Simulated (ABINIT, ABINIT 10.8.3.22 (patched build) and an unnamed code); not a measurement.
**GaN (F-43m): Bethe-Salpeter spectra with ABINIT**

Aim: the absorption spectrum of GaN (F-43m) with electron-hole interaction, and what each part of the kernel does.

Calculated with ABINIT 10.8.3.22 (patched build) and the unnamed code; LDA and many-body steps on it, plane waves.

## (1) Starting point

Symmetry: F-43m, No. 216, cubic system. The conventional cell has a = 4.507 Å, b = 4.507 Å, c = 4.507 Å, α = 90.00°, β = 90.00°, γ = 90.00°. Ga has 4 N at 1.95 Å nearest. Nearest to N lie 4 Ga at 1.95 Å. Farther neighbours and most contacts between anions are not listed.

Structure file:

```cif
data_structure
_symmetry_space_group_name_H-M 'P 1'
_symmetry_Int_Tables_number 1
_cell_length_a 3.1869
_cell_length_b 3.1869
_cell_length_c 3.1869
_cell_angle_alpha 60.000
_cell_angle_beta 60.000
_cell_angle_gamma 60.000
_cell_volume 22.89
loop_
_atom_site_label
_atom_site_type_symbol
_atom_site_fract_x
_atom_site_fract_y
_atom_site_fract_z
_atom_site_occupancy
Ga1 Ga 0.00000 0.00000 0.00000 1
N2 N 0.75000 0.75000 0.75000 1
```

The cell and positions are those that the Materials Project relaxed with its own functionals (PBE, PBE+U or r2SCAN), kept fixed. This is not the form that GaN usually takes at ambient conditions.

## (2) Empty states on the mesh, 4×4×4 mesh, 33 bands

This step: ABINIT 10.8.3.22 (patched build); DFT, LDA, plane waves, norm-conserving pseudopotentials.

The sums over transitions need many empty states on a uniform mesh; this step solves for them.

run.abi

```
acell 3*1.0 Angstrom
rprim 
  0.000000000000 2.253500607500 2.253500607500
  2.253500607500 0.000000000000 2.253500607500
  2.253500607500 2.253500607500 0.000000000000
ntypat 2
znucl 31 7
natom 2
typat 1 2
xred 
  0.000000000000 0.000000000000 0.000000000000
  0.750000000000 0.750000000000 0.750000000000
pp_dirpath "pseudos"
pseudos "Ga.upf, N.upf"
ecut 36
ngkpt 4 4 4
nshiftk 1
shiftk 0 0 0
kptopt 1
chksymbreak 0
iscf -2
irdden 1
istwfk *1
nband 33
nbdbuf 4
tolwfr 1e-09
nstep 60
prtvol 0
indata_prefix "in"
outdata_prefix "out"
tmpdata_prefix "tmp"
```

Started as:

```console
$ abinit run.abi > log
```

Numbers of over 12 decimals in the logs are rounded to 6 here.

What it wrote:

```text
.Version 10.8.3.22 of ABINIT. v10.8.2 released Aug 2026.

 Symmetries : space group F-4 3 m (#216); Bravais cF (face-center cubic)
[... echo of the input left out ...]
== DATASET  1 ==================================================================
-   mpi_nproc: 1, omp_nthreads: -1 (-1 if OMP is not activated)

--- !DatasetInfo
iteration_state: {dtset: 1, }
dimensions: {natom: 2, nkpt: 8, mband: 33, nsppol: 1, nspinor: 1, nspden: 1, mpw: 1639, }
cutoff_energies: {ecut:  36.0, pawecutdg:  -1.0, }
[...]
0.86882    0.90756    0.90756    1.01107    1.37734    1.37734    1.37734    1.86336
   1.86336    1.86336    1.89097    1.89097    1.89097    1.93033    1.93033    2.16424
   2.33038
 prteigrs : prtvol=0 or 1, do not print more k-points.

== END DATASET(S) ==============================================================
================================================================================

 -outvars: echo values of variables after computation  --------
            nband          33
             nkpt           8
          spgroup         216
 [... the other variables as echoed above ...]

 Calculation completed.
```

Elapsed: 18 s, on 1 MPI rank of Arm Neoverse N1, shared host; peak memory 0.06 GiB.

This step gave:

| Property | Result |
| --- | --- |
| gap | 1.770 eV |
| k of the valence top | 0, 0, 0 |
| k of the conduction bottom | 0, 0, 0 |
| least direct gap | 1.770 eV |
| k points computed | 8 |
| lowest point of the top converged band, above the valence top | 41.75 eV |

On this mesh the gap is 1.770 eV.

The density comes from a self-consistent run that is not shown.

## (3) Screening, 4×4×4 mesh, 29 bands, screening to 119.7 eV

The RPA dielectric matrix is built and inverted for each q.

This step: RPA screening on LDA, plane waves, norm-conserving pseudopotentials.

run.abi: that of step 2 with these lines changed.

```diff
@@ -20,10 +20,11 @@
 chksymbreak 0
-iscf -2
-irdden 1
 istwfk *1
-nband 33
-nbdbuf 4
-tolwfr 1e-09
-nstep 60
-prtvol 0
+occopt 1
+irdwfk 1
+optdriver 3
+nband 29
+ecuteps 4.4
+inclvkb 2
+awtr 1
+symchi 1
 indata_prefix "in"
```

Started as:

```console
$ abinit run.abi > log
```

What it wrote:

```text
.Version 10.8.3.22 of ABINIT. v10.8.2 released Aug 2026.

 Symmetries : space group F-4 3 m (#216); Bravais cF (face-center cubic)
[... echo of the input left out ...]
== DATASET  1 ==================================================================
-   mpi_nproc: 1, omp_nthreads: -1 (-1 if OMP is not activated)

--- !DatasetInfo
iteration_state: {dtset: 1, }
dimensions: {natom: 2, nkpt: 8, mband: 29, nsppol: 1, nspinor: 1, nspden: 1, mpw: 1639, }
cutoff_energies: {ecut:  36.0, pawecutdg:  -1.0, }
[...]
--------------------------------------------------------------------------------
[... chi0 elements left out ...]
 For q-point:  0.000010 0.000020 0.000030
  dielectric constant =   9.3630
  dielectric constant without local fields =   9.9376

  Average fulfillment of the sum rule on Im[epsilon] for q-point    1 :     29.15  [%]
[... wings left out ...]
  q-point number  2        q = ( 0.250000, 0.000000, 0.000000) [r.l.u.]
--------------------------------------------------------------------------------
[... chi0 elements left out ...]
  Average fulfillment of the sum rule on Im[epsilon] for q-point    2 :     48.20  [%]

 [... 6 further q-points ...]
```

Wall time 21 s (1 MPI rank); peak memory 0.11 GiB.

This step gave:

* ε∞ with local fields, on this mesh, along the program's q direction: 9.363
* the same without local fields: 9.938
* plasma frequency: 32.93 eV
* plane waves in the screening matrix: 65

Local fields lower ε∞ by 6 %. On a Γ-centred mesh this coarse the value itself is usually too large, while a short band sum pulls it down.

## (4) Self-energy, 4×4×4 mesh, 29 bands, screening to 119.7 eV

The self-energy is evaluated for the states that the input lists, and the levels follow from it, in one-shot runs by the linearised quasiparticle equation.

This step: G0W0 on LDA, plane waves, norm-conserving pseudopotentials.

run.abi: that of step 3 with these lines changed.

```diff
@@ -23,8 +23,15 @@
 irdwfk 1
-optdriver 3
+optdriver 4
 nband 29
+gwcalctyp 0
+ecutsigx 36
+symsigma 1
+nkptgw 1
+kptgw 
+  0.0000000000 0.0000000000 0.0000000000
+bdgw 
+  7 13
 ecuteps 4.4
-inclvkb 2
-awtr 1
-symchi 1
+irdscr 1
+ppmodel 1
 indata_prefix "in"
```

Started as:

```console
$ abinit run.abi > log
```

What it wrote:

```text
.Version 10.8.3.22 of ABINIT. v10.8.2 released Aug 2026.

 Symmetries : space group F-4 3 m (#216); Bravais cF (face-center cubic)
[... echo of the input left out ...]
== DATASET  1 ==================================================================
-   mpi_nproc: 1, omp_nthreads: -1 (-1 if OMP is not activated)

--- !DatasetInfo
iteration_state: {dtset: 1, }
dimensions: {natom: 2, nkpt: 8, mband: 29, nsppol: 1, nspinor: 1, nspden: 1, mpw: 1639, }
cutoff_energies: {ecut:  36.0, pawecutdg:  -1.0, }
[...]
11  15.112 -12.737  -7.225  -4.296   0.831  -0.203 -11.726   1.011  16.123
       12  15.112 -12.737  -7.225  -4.296   0.831  -0.203 -11.726   1.011  16.123
       13  15.112 -12.737  -7.225  -4.296   0.831  -0.203 -11.726   1.011  16.123

== END DATASET(S) ==============================================================
================================================================================

 -outvars: echo values of variables after computation  --------
           etotal      0.0000000000E+00
            nband          29
             nkpt           8
          spgroup         216
 [... the other variables as echoed above ...]

 Calculation completed.
```

Wall time 6.7 s (1 MPI rank); peak memory 0.13 GiB.

Numbers from this step:

```yaml
g0w0_gap_on_the_points_computed: 2.245 eV
starting_gap_on_the_mesh: 1.770 eV
k_of_the_valence_top: 0, 0, 0
k_of_the_conduction_bottom: 0, 0, 0
least_direct_g0w0_gap_on_the_computed_points: 2.245 eV
```

The gap on the mesh goes from 1.77 eV to 2.25 eV, a correction of +0.48 eV.

The gap opens by 0.475 eV; the next steps shift the empty bands rigidly by 0.475 eV.

## (5) Excitons

Light makes an electron and a hole together. The Bethe-Salpeter equation adds their screened attraction and their exchange, in a window of bands around the gap.

This step: Bethe-Salpeter equation on LDA with a scissors shift, plane waves, norm-conserving pseudopotentials.

run.abi: that of step 4 with these lines changed.

```diff
@@ -23,15 +23,17 @@
 irdwfk 1
-optdriver 4
-nband 29
-gwcalctyp 0
-ecutsigx 36
-symsigma 1
-nkptgw 1
-kptgw 
-  0.0000000000 0.0000000000 0.0000000000
-bdgw 
-  7 13
-ecuteps 4.4
+optdriver 99
+bs_calctype 1
+mbpt_sciss 0.475 eV
+bs_loband 7
+nband 11
+bs_exchange_term 1
+bs_coulomb_term 11
+bs_coupling 0
+bs_algorithm 1
+bs_freq_mesh 0 8 0.05 eV
+zcut 0.15 eV
+ecuteps 4
+ecutwfn 18
+inclvkb 2
 irdscr 1
-ppmodel 1
 indata_prefix "in"
```

Started as:

```console
$ abinit run.abi > log
```

What it wrote:

```text
.Version 10.8.3.22 of ABINIT. v10.8.2 released Aug 2026.

 Symmetries : space group F-4 3 m (#216); Bravais cF (face-center cubic)
[... echo of the input left out ...]
== DATASET  1 ==================================================================
-   mpi_nproc: 1, omp_nthreads: -1 (-1 if OMP is not activated)

--- !DatasetInfo
iteration_state: {dtset: 1, }
dimensions: {natom: 2, nkpt: 8, mband: 11, nsppol: 1, nspinor: 1, nspden: 1, mpw: 588, }
cutoff_energies: {ecut:  18.0, pawecutdg:  -1.0, }
electrons: {nelect:   1.80000000E+01, charge:   0.00000000E+00, occopt:   1.00000000E+00, tsmear:   1.00000000E-02, }

 Exciton: Calculation of dielectric properties by solving the Bethe-Salpeter equation
 in frequency domain and reciprocal space on a transitions basis set.
 Based on a program developed by L. Reining, V. Olevano, F. Sottile,
 S. Albrecht, and G. Onida. Incorporated in ABINIT by M. Giantomassi.

.Using double precision arithmetic ; gwpc =  8

[... cell and pseudopotentials left out ...]
--------------------------------------------------------------------------------

 ==== K-mesh for the wavefunctions ====
 Number of points in the irreducible wedge :     8
[... list of points left out ...]
 Together with 24 symmetry operations and time-reversal symmetry
 yields    64 points in the full Brillouin Zone.

 ==== Q-mesh for the screening function ====
 Number of points in the irreducible wedge :     8
[... list of points left out ...]
 Together with 24 symmetry operations and time-reversal symmetry
 yields    64 points in the full Brillouin Zone.

 vcoul_init : cutoff-mode = AUXILIARY_FUNCTION
 q-points for optical limit:   1
     1)      0.000010    0.000020    0.000030
 setmesh: FFT mesh size selected  =    18x   18x   18
          total number of points  =         5832

 ==== Fundamental parameters for the solution of the Bethe-Salpeter equation: ====
 Algorithm: Direct diagonalization.
 Dimension of the v, W matrices,  npweps  = 59
 Cutoff for the wavefunctions,    npwwfn  = 537
 Number of k-points in the IBZ,   nkibz   = 8
 Highest empty band included,     nband   = 11
 === Spin UP ===
 Number of resonant transitions          384
 Lowest occupied state                   7
 Highest occupied state                  9
 Lowest unoccupied state                 10
 Highest unoccupied state                11
 Minimum frequency [eV]           Emin    =   0.00
 Maximum frequency [eV]           Emax    =   8.00
 Frequency step [eV]              dE      =   0.05
 Lorentzian broadening [eV]       eta     =   0.15
 RPA L0 with KS energies and KS wavefunctions
 Scissors operator energy [eV] =          0.47
 Local fields effects (v term) included
 Excitonic effects (W term) included
 Full W_GG' included
 W is read from an external SCR file
 Resonant-only calculation (Hermitian case)

 Calculating epsilon_Macro(q-->0,w), along the following directions:
 q = (  0.782611  0.000000  0.000000) [r.l.u.]
 q = (  0.000000  0.782611  0.000000) [r.l.u.]
 q = (  0.000000  0.000000  0.782611) [r.l.u.]
 q = (  0.000000  0.677761  0.677761) [r.l.u.]
 q = (  0.677761  0.000000  0.677761) [r.l.u.]
 q = (  0.677761  0.677761  0.000000) [r.l.u.]
 Number of electrons calculated from density =   17.8421; Expected =   18.0000
 average of density, n =  0.115517
 r_s =    1.2738
 omega_plasma =   32.7853 [eV]

. Writing resonant excitonic Hamiltonian on file out_BSR; file size=   0.00 [Gb].
 Direct diagonalization of the resonant excitonic Hamiltonian, Matrix size= 384
. Using LAPACK sequential version.
 Excitonic eigenvalues in eV up to n=   32
   1.88315   1.88501   1.88705   4.55737   4.56357   4.56432   4.65900   4.65953
   4.65996   4.66371   4.66402   4.68577   4.68737   4.68793   4.69577   4.69618
   4.70502   4.70569   4.70603   5.63381   5.63858   5.63927   5.64669   5.64776
   5.64869   5.65242   5.65313   6.06673   6.06828   6.06895   6.07341   6.11858

 First excitonic eigenvalue=    1.88 [eV]
 Last  excitonic eigenvalue=   16.43 [eV]

 GW  direct gap       2.24  0.00 [eV]
 EXC direct gap       1.88  0.00 [eV]
 EXC binding energy   0.36  0.00 [eV]

 Excitonic eigenvalues up to the GW energy gap [eV]
  1 (  1.88  0.00)
  2 (  1.89  0.00)
  3 (  1.89  0.00)

 Macroscopic dielectric function:
 omega [eV] <KS_RPA_nlf>  <GW_RPA_nlf>  <BSE>
   0.0000   9.1133   0.0000   8.0600   0.0000   9.4875   0.0000
   0.0500   9.1162   0.0184   8.0615   0.0096   9.4904   0.0180
   0.1000   9.1252   0.0371   8.0663   0.0193   9.4992   0.0362
   0.1500   9.1403   0.0560   8.0742   0.0291   9.5140   0.0547
   0.2000   9.1616   0.0754   8.0854   0.0390   9.5349   0.0736
   0.2500   9.1893   0.0955   8.0999   0.0492   9.5620   0.0930
   0.3000   9.2236   0.1164   8.1177   0.0596   9.5955   0.1132
   0.3500   9.2648   0.1385   8.1390   0.0703   9.6357   0.1343
   0.4000   9.3134   0.1618   8.1638   0.0814   9.6829   0.1565
   0.4500   9.3696   0.1868   8.1924   0.0930   9.7374   0.1800

 Writing KS-RPA macroscopic dielectric function without local fields to file: out_RPA_NLF_MDF
 Writing GW-RPA macroscopic dielectric function without local fields to file: out_GW_NLF_MDF
 Writing EXC Macroscopic dielectric function to file: out_EXC_MDF

== END DATASET(S) ==============================================================
================================================================================

 -outvars: echo values of variables after computation  --------
           etotal      0.0000000000E+00
            nband          11
             nkpt           8
          spgroup         216
 [... the other variables as echoed above ...]

 Calculation completed.
```

Elapsed: 15 s, on 1 MPI rank; peak memory 0.07 GiB.

This step gave:

* direct gap of the transition levels: 2.245 eV
* transitions in the window: 384
* first strong exciton (over a fiftieth of the strongest listed): 1.883 eV
* lowest state: 1.883 eV
* binding of the lowest state below the direct gap: 0.3619 eV
* Coulomb term of one mesh cell: 0.3846 eV

The binding is 0.94 times the screened Coulomb term of one mesh cell (0.38 eV), so it is not shown settled.

The lowest state lies at 1.883 eV, 0.362 eV under the direct gap.

Lines within 3 meV are set at the lowest of them, and the highest group, which the list may cut short, is left out. Exciton lines, with heights relative to the strongest:

```tsv
position (eV)	lines merged	oscillator strength, relative
1.883	3	100
4.557	1	36
4.564	2	68
4.659	3	0.0
4.664	2	0.0
4.686	3	0.0
```

The ε₂ has structure finer than the step of the table below, so its rows give means over 0.25 eV, whole bins alone (the curve runs from 0 to 7.95 eV). Peaks (eV: height): BSE 1.900: 23.9, 4.550: 25.1, 5.650: 12.4, 6.100: 11.9, 7.250: 24.4; no electron-hole interaction 2.250: 20.7, 5.050: 19.1, 6.000: 10.8, 6.500: 12.7, 7.700: 27.1; Kohn-Sham, no shift 1.750: 20.3, 4.550: 19.1, 5.550: 10.9, 6.050: 12.4, 7.250: 27.2.

Mean over the three Cartesian directions of q; broadening 0.15 eV; transition window only. Limits: finite bands, cutoff and mesh; exchange with frozen shells missing; no spin-orbit coupling; coarse k mesh; exciton not shown settled in the k mesh. The ε₂ by photon energy; means over each step:

```tsv
photon energy (eV)	BSE	no electron-hole interaction	Kohn-Sham, no shift
0.25	0.0940	0.0495	0.0966
0.50	0.208	0.106	0.217
0.75	0.373	0.179	0.401
1.00	0.667	0.286	0.758
1.25	1.33	0.470	1.69
1.50	3.51	0.848	5.60
1.75	14.2	1.89	16.8
2.00	15.5	6.53	7.13
2.25	3.96	16.9	2.06
2.50	1.57	6.16	0.998
2.75	0.929	1.90	0.662
3.00	0.721	0.959	0.550
3.25	0.694	0.655	0.549
3.50	0.807	0.556	0.648
3.75	1.14	0.564	0.910
4.00	2.05	0.674	1.61
4.25	5.61	0.959	4.31
4.50	19.4	1.74	14.7
4.75	11.6	4.93	8.94
5.00	3.78	15.4	3.26
5.25	3.22	7.83	3.76
5.50	7.69	3.14	8.98
5.75	9.54	4.09	7.11
6.00	9.81	9.22	10.7
6.25	6.88	7.08	5.41
6.50	2.89	10.8	2.75
6.75	3.03	4.84	3.48
7.00	7.46	2.72	9.71
7.25	20.6	3.72	23.3
7.50	10.00	11.2	11.9
7.75	3.64	23.2	4.27
```

## (6) Triplet (no exchange term)

run.abi: that of step 5 with these lines changed.

```diff
@@ -28,3 +28,3 @@
 nband 11
-bs_exchange_term 1
+bs_exchange_term 0
 bs_coulomb_term 11
@@ -32,3 +32,3 @@
 bs_algorithm 1
-bs_freq_mesh 0 8 0.05 eV
+bs_freq_mesh 0 6 0.05 eV
 zcut 0.15 eV
```

Started as:

```console
$ abinit run.abi > log
```

What it wrote:

```text
.Version 10.8.3.22 of ABINIT. v10.8.2 released Aug 2026.

 Symmetries : space group F-4 3 m (#216); Bravais cF (face-center cubic)
[... echo of the input left out ...]
== DATASET  1 ==================================================================
-   mpi_nproc: 1, omp_nthreads: -1 (-1 if OMP is not activated)

--- !DatasetInfo
iteration_state: {dtset: 1, }
dimensions: {natom: 2, nkpt: 8, mband: 11, nsppol: 1, nspinor: 1, nspden: 1, mpw: 588, }
cutoff_energies: {ecut:  18.0, pawecutdg:  -1.0, }
electrons: {nelect:   1.80000000E+01, charge:   0.00000000E+00, occopt:   1.00000000E+00, tsmear:   1.00000000E-02, }

 Exciton: Calculation of dielectric properties by solving the Bethe-Salpeter equation
 in frequency domain and reciprocal space on a transitions basis set.
 Based on a program developed by L. Reining, V. Olevano, F. Sottile,
 S. Albrecht, and G. Onida. Incorporated in ABINIT by M. Giantomassi.

.Using double precision arithmetic ; gwpc =  8

[... cell and pseudopotentials left out ...]
--------------------------------------------------------------------------------

 ==== K-mesh for the wavefunctions ====
 Number of points in the irreducible wedge :     8
[... list of points left out ...]
 Together with 24 symmetry operations and time-reversal symmetry
 yields    64 points in the full Brillouin Zone.

 ==== Q-mesh for the screening function ====
 Number of points in the irreducible wedge :     8
[... list of points left out ...]
 Together with 24 symmetry operations and time-reversal symmetry
 yields    64 points in the full Brillouin Zone.

 vcoul_init : cutoff-mode = AUXILIARY_FUNCTION
 q-points for optical limit:   1
     1)      0.000010    0.000020    0.000030
 setmesh: FFT mesh size selected  =    18x   18x   18
[...]
q = (  0.677761  0.677761  0.000000) [r.l.u.]
 Number of electrons calculated from density =   17.8421; Expected =   18.0000
 average of density, n =  0.115517
 r_s =    1.2738
 omega_plasma =   32.7853 [eV]

. Writing resonant excitonic Hamiltonian on file out_BSR; file size=   0.00 [Gb].
 Direct diagonalization of the resonant excitonic Hamiltonian, Matrix size= 384
. Using LAPACK sequential version.
 Excitonic eigenvalues in eV up to n=   32
   1.83636   1.83820   1.84030   4.43771   4.44872   4.44941   4.64079   4.64089
   4.65856   4.65924   4.65999   4.68399   4.68557   4.68613   4.69354   4.69398
   4.69532   4.69599   4.69629   5.59885   5.60422   5.60484   5.64306   5.64390
   5.64534   5.64826   5.64918   6.00715   6.02178   6.02560   6.06593   6.10217

 First excitonic eigenvalue=    1.84 [eV]
 Last  excitonic eigenvalue=   15.84 [eV]

 GW  direct gap       2.24  0.00 [eV]
 EXC direct gap       1.84  0.00 [eV]
 EXC binding energy   0.41  0.00 [eV]

 Excitonic eigenvalues up to the GW energy gap [eV]
  1 (  1.84  0.00)
  2 (  1.84  0.00)
  3 (  1.84  0.00)

 Macroscopic dielectric function:
 omega [eV] <KS_RPA_nlf>  <GW_RPA_nlf>  <BSE>
   0.0000   9.1133   0.0000   8.0600   0.0000   9.8683   0.0000
   0.0500   9.1162   0.0184   8.0615   0.0096   9.8716   0.0205
   0.1000   9.1252   0.0371   8.0663   0.0193   9.8816   0.0412
[...]
0.4000   9.3134   0.1618   8.1638   0.0814  10.0905   0.1787
   0.4500   9.3696   0.1868   8.1924   0.0930  10.1527   0.2058

 Writing KS-RPA macroscopic dielectric function without local fields to file: out_RPA_NLF_MDF
 Writing GW-RPA macroscopic dielectric function without local fields to file: out_GW_NLF_MDF
 Writing EXC Macroscopic dielectric function to file: out_EXC_MDF

== END DATASET(S) ==============================================================
================================================================================

 -outvars: echo values of variables after computation  --------
           etotal      0.0000000000E+00
            nband          11
             nkpt           8
          spgroup         216
 [... the other variables as echoed above ...]

 Calculation completed.
```

Run time: 14 s. Hardware: 1 MPI rank; peak memory 0.07 GiB.

The lowest triplet lies at 1.836 eV; without spin-orbit coupling triplets are dark, so no spectrum is read.

(Continued in part 2 of 3.)

[Paths, hosts, dates, memory and timing lines, banners, echoed tables and standing remarks are left out of the program output.]

[Logs are printed without paths, hosts, clocks, repeated set-up lines and the standing remarks that a program may print on its own settings, such as how far it seeks lower states.]

[Runs of the session that timed out or met a known fault of the program may be left out.]

[Hosts, paths, dates, database ids (printed as entryN), source tags and the programs' standing remarks are cut or masked in the printed files.]

[G0W0 gaps are taken among the corrected bands and points alone; a level outside them can change the order at an edge.]

[Where the unnamed code stands beside ABINIT at settings called matched, ABINIT's density can come from a denser mesh and the files from another edition; pairs whose starting gaps differed by over 0.03 eV were left out, so agreement reads better than it is.]
